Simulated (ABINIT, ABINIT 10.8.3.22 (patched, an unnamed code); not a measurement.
## Ca2Pb (Fm-3m): bands and cutoff in G0W0 with ABINIT

Aim: raise bands and screening cutoff together for Ca2Pb (Fm-3m) and follow gap and time.

Calculated with ABINIT 10.8.3.22 (patched build); LDA and many-body steps on it, plane waves.

## Step 1: Set-up

Symmetry: Fm-3m, No. 225, cubic system. Conventional cell: a = 7.603 Å, b = 7.603 Å, c = 7.603 Å, α = 90.00°, β = 90.00°, γ = 90.00°. Ca has 4 Pb at 3.29 Å nearest. Nearest to Pb lie 8 Ca at 3.29 Å. Farther neighbours are not listed.

The cell and positions are those that the Materials Project relaxed with its own functionals (PBE, PBE+U or r2SCAN), kept fixed. Spin-orbit coupling is left out unless a step names it.

## Step 2: Empty states on the mesh, 2×2×2 mesh, 213 bands

This step: ABINIT 10.8.3.22 (patched build); DFT, LDA, plane waves, norm-conserving pseudopotentials.

The sums over transitions need many empty states on a uniform mesh; this step solves for them.

File run.abi:

```
acell 3*1.0 Angstrom
rprim 
  0.000000000000 3.801573480000 3.801573480000
  3.801573480000 0.000000000000 3.801573480000
  3.801573480000 3.801573480000 0.000000000000
ntypat 2
znucl 20 82
natom 3
typat 1 1 2
xred 
  0.750000000000 0.750000000000 0.750000000000
  0.250000000000 0.250000000000 0.250000000000
  0.000000000000 0.000000000000 0.000000000000
pp_dirpath "pseudos"
pseudos "Ca.upf, Pb.upf"
ecut 30
ngkpt 2 2 2
nshiftk 1
shiftk 0 0 0
kptopt 1
chksymbreak 0
iscf -2
irdden 1
istwfk *1
nband 213
nbdbuf 18
tolwfr 1e-09
nstep 60
prtvol 0
indata_prefix "in"
outdata_prefix "out"
tmpdata_prefix "tmp"
```

The run is started by

```console
$ abinit run.abi > log
```

Numbers of over 12 decimals in the logs are rounded to 6 here.

The program printed:

```text
.Version 10.8.3.22 of ABINIT. v10.8.2 released Aug 2026.

 Symmetries : space group Fm -3 m (#225); Bravais cF (face-center cubic)
[... echo of the input left out ...]
== DATASET  1 ==================================================================
-   mpi_nproc: 1, omp_nthreads: -1 (-1 if OMP is not activated)

--- !DatasetInfo
iteration_state: {dtset: 1, }
dimensions: {natom: 3, nkpt: 3, mband: 213, nsppol: 1, nspinor: 1, nspden: 1, mpw: 5817, }
cutoff_energies: {ecut:  30.0, pawecutdg:  -1.0, }
[...]
2.76655    2.79343    2.83300    2.83300    2.83300    2.86492    2.86492    2.89714
   2.89714    2.89714    2.89780    2.94059    2.94060    2.94060    3.00126    3.00137
   3.00227    3.01073    3.01082    3.01323    3.03972
 prteigrs : prtvol=0 or 1, do not print more k-points.

== END DATASET(S) ==============================================================
================================================================================

 -outvars: echo values of variables after computation  --------
            nband         213
             nkpt           3
          spgroup         225
 [... the other variables as echoed above ...]

 Calculation completed.
```

Wall time 2.9 min (1 MPI rank of Arm Neoverse V1, shared host); peak memory 0.14 GiB.

This step gave:

- gap: 0.6721 eV
- k of the valence top: 0.5, 0, 0
- k of the conduction bottom: 0.5, 0.5, 0
- least direct gap: 0.7222 eV
- k points computed: 3
- lowest point of the top converged band, above the valence top: 70.6636 eV

On this mesh the gap is 0.672 eV.

The density comes from a self-consistent run that is not shown.

## Step 3: Screening, 2×2×2 mesh, 39 bands, screening to 62.6 eV

The RPA dielectric matrix is built and inverted for each q.

This step: RPA screening on LDA, plane waves, norm-conserving pseudopotentials.

run.abi, as its differences from that of step 2:

```diff
@@ -21,10 +21,11 @@
 chksymbreak 0
-iscf -2
-irdden 1
 istwfk *1
-nband 213
-nbdbuf 18
-tolwfr 1e-09
-nstep 60
-prtvol 0
+occopt 1
+irdwfk 1
+optdriver 3
+nband 39
+ecuteps 2.3
+inclvkb 2
+awtr 1
+symchi 1
 indata_prefix "in"
```

The run is started by

```console
$ abinit run.abi > log
```

The program printed:

```text
.Version 10.8.3.22 of ABINIT. v10.8.2 released Aug 2026.

 Symmetries : space group Fm -3 m (#225); Bravais cF (face-center cubic)
[... echo of the input left out ...]
== DATASET  1 ==================================================================
-   mpi_nproc: 1, omp_nthreads: -1 (-1 if OMP is not activated)

--- !DatasetInfo
iteration_state: {dtset: 1, }
dimensions: {natom: 3, nkpt: 3, mband: 39, nsppol: 1, nspinor: 1, nspden: 1, mpw: 5817, }
cutoff_energies: {ecut:  30.0, pawecutdg:  -1.0, }
electrons: {nelect:   3.40000000E+01, charge:   0.00000000E+00, occopt:   1.00000000E+00, tsmear:   1.00000000E-02, }

 SCREENING: Calculation of the susceptibility and dielectric matrices

 Based on a program developped by R.W. Godby, V. Olevano, G. Onida, and L. Reining.
 Incorporated in ABINIT by V. Olevano, G.-M. Rignanese, and M. Torrent.
.Using double precision arithmetic ; gwpc =  8

[... cell and pseudopotentials left out ...]
--------------------------------------------------------------------------------

 ==== K-mesh for the wavefunctions ====
 Number of points in the irreducible wedge :     3
[... list of points left out ...]
 Together with 48 symmetry operations and time-reversal symmetry
 yields     8 points in the full Brillouin Zone.

 ==== Q-mesh for the screening function ====
 Number of points in the irreducible wedge :     3
[... list of points left out ...]
 Together with 48 symmetry operations and time-reversal symmetry
 yields     8 points in the full Brillouin Zone.

 setmesh: FFT mesh size selected  =    32x   32x   32
          total number of points  =        32768

 vcoul_init : cutoff-mode = AUXILIARY_FUNCTION
 q-points for optical limit:   1
     1)      0.000010    0.000020    0.000030

- screening: taking advantage of time-reversal symmetry
- Maximum band index for partially occupied states nbvw = 17
- Remaining bands to be divided among processors   nbcw = 22
- Number of bands treated by each node ~22

 Number of electrons calculated from density =   34.0000; Expected =   34.0000
 average of density, n =  0.045852
 r_s =    1.7332
 omega_plasma =   20.6555 [eV]

 calculating chi0 at frequencies [eV] :
  1    0.000000E+00    0.000000E+00
  2    0.000000E+00    2.065555E+01

--------------------------------------------------------------------------------
  q-point number  1        q = ( 0.000000, 0.000000, 0.000000) [r.l.u.]
--------------------------------------------------------------------------------
[... chi0 elements left out ...]
 For q-point:  0.000010 0.000020 0.000030
  dielectric constant =  56.0290
  dielectric constant without local fields =  74.2734

  Average fulfillment of the sum rule on Im[epsilon] for q-point    1 :     30.03  [%]
[... wings left out ...]
  q-point number  2        q = ( 0.500000, 0.000000, 0.000000) [r.l.u.]
--------------------------------------------------------------------------------
[... chi0 elements left out ...]
  Average fulfillment of the sum rule on Im[epsilon] for q-point    2 :     41.30  [%]

 [... 1 further q-points ...]
```

Run time: 7 s. Hardware: 1 MPI rank; peak memory 0.24 GiB.

This step gave:

| Property | Result |
| --- | --- |
| ε∞ with local fields, on this mesh, along the program's q direction | 56.03 |
| the same without local fields | 74.27 |
| plasma frequency | 20.66 eV |
| plane waves in the screening matrix | 137 |

Local fields lower ε∞ by 25 %. On a Γ-centred mesh this coarse the value itself is usually too large, while a short band sum pulls it down.

## Step 4: 39 bands, 62.6 eV

The self-energy is evaluated for the states that the input lists, and the levels follow from it, in one-shot runs by the linearised quasiparticle equation.

This step: G0W0 on LDA, plane waves, norm-conserving pseudopotentials.

run.abi, as its differences from that of step 3:

```diff
@@ -24,8 +24,19 @@
 irdwfk 1
-optdriver 3
+optdriver 4
 nband 39
+gwcalctyp 0
+ecutsigx 30
+symsigma 1
+nkptgw 3
+kptgw 
+  0.5000000000 0.0000000000 0.0000000000
+  0.5000000000 0.5000000000 0.0000000000
+  0.0000000000 0.0000000000 0.0000000000
+bdgw 
+  16 20
+  16 19
+  15 20
 ecuteps 2.3
-inclvkb 2
-awtr 1
-symchi 1
+irdscr 1
+ppmodel 1
 indata_prefix "in"
```

The run is started by

```console
$ abinit run.abi > log
```

The program printed:

```text
.Version 10.8.3.22 of ABINIT. v10.8.2 released Aug 2026.

 Symmetries : space group Fm -3 m (#225); Bravais cF (face-center cubic)
[... echo of the input left out ...]
== DATASET  1 ==================================================================
-   mpi_nproc: 1, omp_nthreads: -1 (-1 if OMP is not activated)

--- !DatasetInfo
iteration_state: {dtset: 1, }
dimensions: {natom: 3, nkpt: 3, mband: 39, nsppol: 1, nspinor: 1, nspden: 1, mpw: 5817, }
cutoff_energies: {ecut:  30.0, pawecutdg:  -1.0, }
electrons: {nelect:   3.40000000E+01, charge:   0.00000000E+00, occopt:   1.00000000E+00, tsmear:   1.00000000E-02, }

 SIGMA: Calculation of the GW corrections

 Based on a program developped by R.W. Godby, V. Olevano, G. Onida, and L. Reining.
 Incorporated in ABINIT by V. Olevano, G.-M. Rignanese, and M. Torrent.
.Using double precision arithmetic ; gwpc =  8

[... cell and pseudopotentials left out ...]
--------------------------------------------------------------------------------

 ==== K-mesh for the wavefunctions ====
 Number of points in the irreducible wedge :     3
[... list of points left out ...]
 Together with 48 symmetry operations and time-reversal symmetry
 yields     8 points in the full Brillouin Zone.

 ==== Q-mesh for screening function ====
 Number of points in the irreducible wedge :     3
[... list of points left out ...]
 Together with 48 symmetry operations and time-reversal symmetry
 yields     8 points in the full Brillouin Zone.

 vcoul_init : cutoff-mode = AUXILIARY_FUNCTION
 q-points for optical limit:   1
     1)      0.000010    0.000020    0.000030
 setmesh: FFT mesh size selected  =    50x   50x   50
          total number of points  =       125000

 Number of electrons calculated from density =   34.0000; Expected =   34.0000
 average of density, n =  0.045852
 r_s =    1.7332
 omega_plasma =   20.6555 [eV]

 === KS Band Gaps ===
  >>>> For spin  1
   Minimum direct gap =   0.7222 [eV], located at k-point      :   0.5000  0.5000  0.0000
   Fundamental gap    =   0.6721 [eV], Top of valence bands at :   0.5000  0.0000  0.0000
                                       Bottom of conduction at :   0.5000  0.5000  0.0000
 SIGMA fundamental parameters:
 PLASMON POLE MODEL  1
 number of plane-waves for SigmaX                 5817
 number of plane-waves for SigmaC and W            137
 number of plane-waves for wavefunctions          5817
 number of bands                                    39
 number of independent spin polarizations            1
 number of spinorial components                      1
 number of k-points in IBZ                           3
 number of q-points in IBZ                           3
 number of symmetry operations                      48
 number of k-points in BZ                            8
 number of q-points in BZ                            8
 number of frequencies for dSigma/dE                 9
 frequency step for dSigma/dE [eV]                0.25
 number of omega for Sigma on real axis              0
 max omega for Sigma on real axis  [eV]           0.00
 zcut for avoiding poles [eV]                     0.10

 EPSILON^-1 parameters (SCR file):
 dimension of the eps^-1 matrix on file            137
 dimension of the eps^-1 matrix used               137
 number of plane-waves for wavefunctions          5817
 number of bands                                    39
 number of q-points in IBZ                           3
 number of frequencies                               2
 number of real frequencies                          1
 number of imag frequencies                          1

 matrix elements of self-energy operator (all in [eV])

 Perturbative Calculation

--- !SelfEnergy_ee
iteration_state: {dtset: 1, }
kpoint     : [   0.500,    0.000,    0.000, ]
spin       : 1
KS_gap     :    2.080
QP_gap     :    2.762
Delta_QP_KS:    0.682
data: !SigmaeeData |
     Band     E0 <VxcDFT>   SigX SigC(E0)      Z dSigC/dE  Sig(E)    E-E0       E
       16   3.272 -10.570 -11.729   1.807   0.784  -0.276 -10.062   0.508   3.780
       17   3.272 -10.570 -11.729   1.807   0.784  -0.276 -10.062   0.508   3.780
       18   5.351  -9.165  -4.494  -3.154   0.785  -0.274  -7.975   1.191   6.542
       19   5.525 -10.666  -5.051  -3.612   0.772  -0.296  -9.120   1.546   7.071
       20   5.525 -10.666  -5.051  -3.612   0.772  -0.296  -9.120   1.546   7.071

--- !SelfEnergy_ee
iteration_state: {dtset: 1, }
kpoint     : [   0.500,    0.500,    0.000, ]
spin       : 1
KS_gap     :    0.722
QP_gap     :    1.365
Delta_QP_KS:    0.643
data: !SigmaeeData |
     Band     E0 <VxcDFT>   SigX SigC(E0)      Z dSigC/dE  Sig(E)    E-E0       E
       16   3.222  -9.967 -11.595   1.975   0.786  -0.273  -9.695   0.272   3.494
[...]
--- !SelfEnergy_ee
iteration_state: {dtset: 1, }
kpoint     : [   0.000,    0.000,    0.000, ]
spin       : 1
KS_gap     :    1.100
QP_gap     :    1.430
Delta_QP_KS:    0.330
data: !SigmaeeData |
     Band     E0 <VxcDFT>   SigX SigC(E0)      Z dSigC/dE  Sig(E)    E-E0       E
[...]
18   4.156  -8.714  -4.718  -2.847   0.793  -0.261  -7.803   0.911   5.067
       19   5.088 -11.732  -5.682  -3.703   0.768  -0.301  -9.929   1.804   6.892
       20   5.088 -11.732  -5.682  -3.703   0.768  -0.301  -9.929   1.804   6.892

 New Fermi energy :        1.587394E-01 Ha ,    4.319520E+00 eV

 === QP Band Gaps ===
  >>>> For spin  1
   Minimum direct gap =   1.3648 [eV], located at k-point      :   0.5000  0.5000  0.0000
   Fundamental gap    =   1.0784 [eV], Top of valence bands at :   0.5000  0.0000  0.0000
                                       Bottom of conduction at :   0.5000  0.5000  0.0000

== END DATASET(S) ==============================================================
================================================================================

 -outvars: echo values of variables after computation  --------
           etotal      0.0000000000E+00
            nband          39
             nkpt           3
          spgroup         225
 [... the other variables as echoed above ...]

 Calculation completed.
```

Run time: 7.1 s. Hardware: 1 MPI rank; peak memory 0.27 GiB.

Numbers from this step:

* G0W0 gap on the points computed: 1.079 eV
* starting gap on the mesh: 0.6721 eV
* k of the valence top: 0.5, 0, 0
* k of the conduction bottom: 0.5, 0.5, 0
* Z at the valence top: 0.784
* Z at the conduction bottom: 0.788
* least direct G0W0 gap on the computed points: 1.365 eV

The gap on the mesh goes from 0.67 eV to 1.08 eV, a correction of +0.41 eV.

## Step 5: Screening, 2×2×2 mesh, 89 bands, screening to 114.3 eV

This step: RPA screening on LDA, plane waves, norm-conserving pseudopotentials.

run.abi, as its differences from that of step 4:

```diff
@@ -24,19 +24,8 @@
 irdwfk 1
-optdriver 4
-nband 39
-gwcalctyp 0
-ecutsigx 30
-symsigma 1
-nkptgw 3
-kptgw 
-  0.5000000000 0.0000000000 0.0000000000
-  0.5000000000 0.5000000000 0.0000000000
-  0.0000000000 0.0000000000 0.0000000000
-bdgw 
-  16 20
-  16 19
-  15 20
-ecuteps 2.3
-irdscr 1
-ppmodel 1
+optdriver 3
+nband 89
+ecuteps 4.2
+inclvkb 2
+awtr 1
+symchi 1
 indata_prefix "in"
```

The run is started by

```console
$ abinit run.abi > log
```

The program printed:

```text
.Version 10.8.3.22 of ABINIT. v10.8.2 released Aug 2026.

 Symmetries : space group Fm -3 m (#225); Bravais cF (face-center cubic)
[... echo of the input left out ...]
== DATASET  1 ==================================================================
-   mpi_nproc: 1, omp_nthreads: -1 (-1 if OMP is not activated)

--- !DatasetInfo
iteration_state: {dtset: 1, }
dimensions: {natom: 3, nkpt: 3, mband: 89, nsppol: 1, nspinor: 1, nspden: 1, mpw: 5817, }
cutoff_energies: {ecut:  30.0, pawecutdg:  -1.0, }
electrons: {nelect:   3.40000000E+01, charge:   0.00000000E+00, occopt:   1.00000000E+00, tsmear:   1.00000000E-02, }

 SCREENING: Calculation of the susceptibility and dielectric matrices

 Based on a program developped by R.W. Godby, V. Olevano, G. Onida, and L. Reining.
 Incorporated in ABINIT by V. Olevano, G.-M. Rignanese, and M. Torrent.
.Using double precision arithmetic ; gwpc =  8

[... cell and pseudopotentials left out ...]
--------------------------------------------------------------------------------

 ==== K-mesh for the wavefunctions ====
 Number of points in the irreducible wedge :     3
[... list of points left out ...]
 Together with 48 symmetry operations and time-reversal symmetry
 yields     8 points in the full Brillouin Zone.

 ==== Q-mesh for the screening function ====
 Number of points in the irreducible wedge :     3
[... list of points left out ...]
 Together with 48 symmetry operations and time-reversal symmetry
 yields     8 points in the full Brillouin Zone.

 setmesh: FFT mesh size selected  =    36x   36x   36
          total number of points  =        46656

 vcoul_init : cutoff-mode = AUXILIARY_FUNCTION
 q-points for optical limit:   1
     1)      0.000010    0.000020    0.000030

- screening: taking advantage of time-reversal symmetry
- Maximum band index for partially occupied states nbvw = 17
- Remaining bands to be divided among processors   nbcw = 72
- Number of bands treated by each node ~72

 Number of electrons calculated from density =   34.0000; Expected =   34.0000
 average of density, n =  0.045852
 r_s =    1.7332
 omega_plasma =   20.6555 [eV]

 calculating chi0 at frequencies [eV] :
  1    0.000000E+00    0.000000E+00
  2    0.000000E+00    2.065555E+01

--------------------------------------------------------------------------------
  q-point number  1        q = ( 0.000000, 0.000000, 0.000000) [r.l.u.]
--------------------------------------------------------------------------------
[... chi0 elements left out ...]
 For q-point:  0.000010 0.000020 0.000030
  dielectric constant =  56.9014
  dielectric constant without local fields =  74.3444

  Average fulfillment of the sum rule on Im[epsilon] for q-point    1 :     57.24  [%]
[... wings left out ...]
  q-point number  2        q = ( 0.500000, 0.000000, 0.000000) [r.l.u.]
--------------------------------------------------------------------------------
[... chi0 elements left out ...]
  Average fulfillment of the sum rule on Im[epsilon] for q-point    2 :     65.66  [%]

 [... 1 further q-points ...]
```

Wall time 22 s (1 MPI rank); peak memory 0.31 GiB.

This step gave:

```
ε∞ with local fields, on this mesh, along the program's q direction : 56.90
the same without local fields                                       : 74.34
plasma frequency                                                    : 20.66 eV
plane waves in the screening matrix                                 : 307
```

(Part 1 of 2 ends here.)

[Paths, hosts, dates, memory and timing lines, banners, echoed tables and standing remarks are left out of the program output.]

[Logs are printed without paths, hosts, clocks, repeated set-up lines and the standing remarks that a program may print on its own settings, such as how far it seeks lower states.]

[Runs of the session that timed out or met a known fault of the program may be left out.]

[Hosts, paths, dates, database ids (printed as entryN), source tags and the programs' standing remarks are cut or masked in the printed files.]

[G0W0 gaps are taken among the corrected bands and points alone; a level outside them can change the order at an edge.]

[Where the unnamed code stands beside ABINIT at settings called matched, ABINIT's density can come from a denser mesh and the files from another edition; pairs whose starting gaps differed by over 0.03 eV were left out, so agreement reads better than it is.]
